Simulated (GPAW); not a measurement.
The S K edge of atom 5 in Cu2S (I4_1/amd), with 4 Cu at 2.26 Å (tetrahedral, site symmetry -4m2), was computed in 2 ways: excited-electron core hole (neutral cell) and no core hole. Program and functional: GPAW, LDA, Gaussian full width 0.9 eV up to 4 eV, rising linearly to 3.5 eV at 25 eV; cells of 6 and 18 atoms (the run without a hole in the smaller).

Each run is counted from its own lowest empty level or Fermi level and scaled to a mean of 1 over its first 20 eV.

| E (eV) | run 1 | run 2 |
| --- | --- | --- |
| -2.00 | 0.00 | 0.00 |
| -1.25 | 0.00 | 0.00 |
| -0.50 | 0.06 | 0.03 |
| 0.25 | 0.69 | 0.24 |
| 1.00 | 1.56 | 0.82 |
| 1.75 | 1.88 | 1.32 |
| 2.50 | 1.79 | 1.57 |
| 3.25 | 0.81 | 1.89 |
| 4.00 | 0.66 | 0.90 |
| 4.75 | 1.21 | 0.84 |
| 5.50 | 1.41 | 1.26 |
| 6.25 | 1.26 | 1.34 |
| 7.00 | 1.01 | 1.28 |
| 7.75 | 0.84 | 1.15 |
| 8.50 | 0.83 | 0.97 |
| 9.25 | 0.88 | 0.91 |
| 10.00 | 0.94 | 0.94 |
| 10.75 | 0.91 | 1.00 |
| 11.50 | 0.86 | 0.98 |
| 12.25 | 0.85 | 0.92 |
| 13.00 | 0.86 | 0.87 |
| 13.75 | 0.87 | 0.85 |
| 14.50 | 0.87 | 0.84 |
| 15.25 | 0.86 | 0.85 |
| 16.00 | 0.87 | 0.86 |
| 16.75 | 0.86 | 0.87 |
| 17.50 | 0.83 | 0.85 |
| 18.25 | 0.81 | 0.84 |
| 19.00 | 0.80 | 0.82 |
| 19.75 | 0.79 | 0.79 |
| 20.50 | 0.78 | 0.76 |
| 21.25 | 0.77 | 0.76 |
| 22.00 | 0.77 | 0.75 |
| 22.75 | 0.80 | 0.75 |
| 23.50 | 0.86 | 0.75 |
| 24.25 | 0.91 | 0.79 |
| 25.00 | 0.94 | 0.84 |
| 25.75 | 0.93 | 0.88 |
| 26.50 | 0.90 | 0.89 |
| 27.25 | 0.86 | 0.88 |
| 28.00 | 0.82 | 0.84 |
| 28.75 | 0.81 | 0.81 |
| 29.50 | 0.81 | 0.80 |
| 30.25 | 0.83 | 0.79 |
| 31.00 | 0.85 | 0.80 |

**Question.** Which run is which?

Run 1: excited-electron core hole (neutral cell) (area from −2 to 6 eV 7.7, main maxima 2.0 eV (1.90), 5.3 eV (1.44) and 10.1 eV (0.94)). Run 2: no core hole (area from −2 to 6 eV 6.8, main maxima 3.0 eV (1.99), 6.1 eV (1.34) and 10.9 eV (1.00)). With each curve scaled to its own mean, the area from −2 to 6 eV with the hole is 7.7 against 6.8, and the centre of weight from −1 to 20 eV moves by -0.4 eV (first and strongest maxima below 20 eV: 3.0 eV (1.99), 6.1 eV (1.34) and 10.9 eV (1.00) without the hole, 2.0 eV (1.90), 5.3 eV (1.44) and 10.1 eV (0.94) with it); the shape changes all the same, by 29 % r.m.s.

What the underlying runs cost (GPAW, LDA, Cu2S, cutoff 430 eV), all on 4 MPI ranks of Intel Xeon Platinum 8488C (Sapphire Rapids), shared host:

| run | atoms | k-mesh | spectrum's k-mesh | empty bands | core hole | wall time |
| --- | --- | --- | --- | --- | --- | --- |
| SCF | 6 | 7×7×7 | – | – | – | 20 s |
| core-level spectrum | 6 | 10×10×10 | 7×7×7 | 59 | – | 68 s |
| core-level spectrum | 18 | 3×3×3 | 4×4×4 | 169 | XCH | 2.9 min |

[Hosts, paths, dates, database ids (printed as entryN), source tags and the programs' standing remarks are cut or masked in the printed files.]

[Lists of maxima count a maximum above −3 eV only where it reaches 4 % of the highest in the window and stands out from its surroundings by 2 % of it (1.5 % where it reaches 55 %); shoulders and weaker maxima are passed over, and of the rest the first, up to two pre-edge ones and the few strongest are named.]
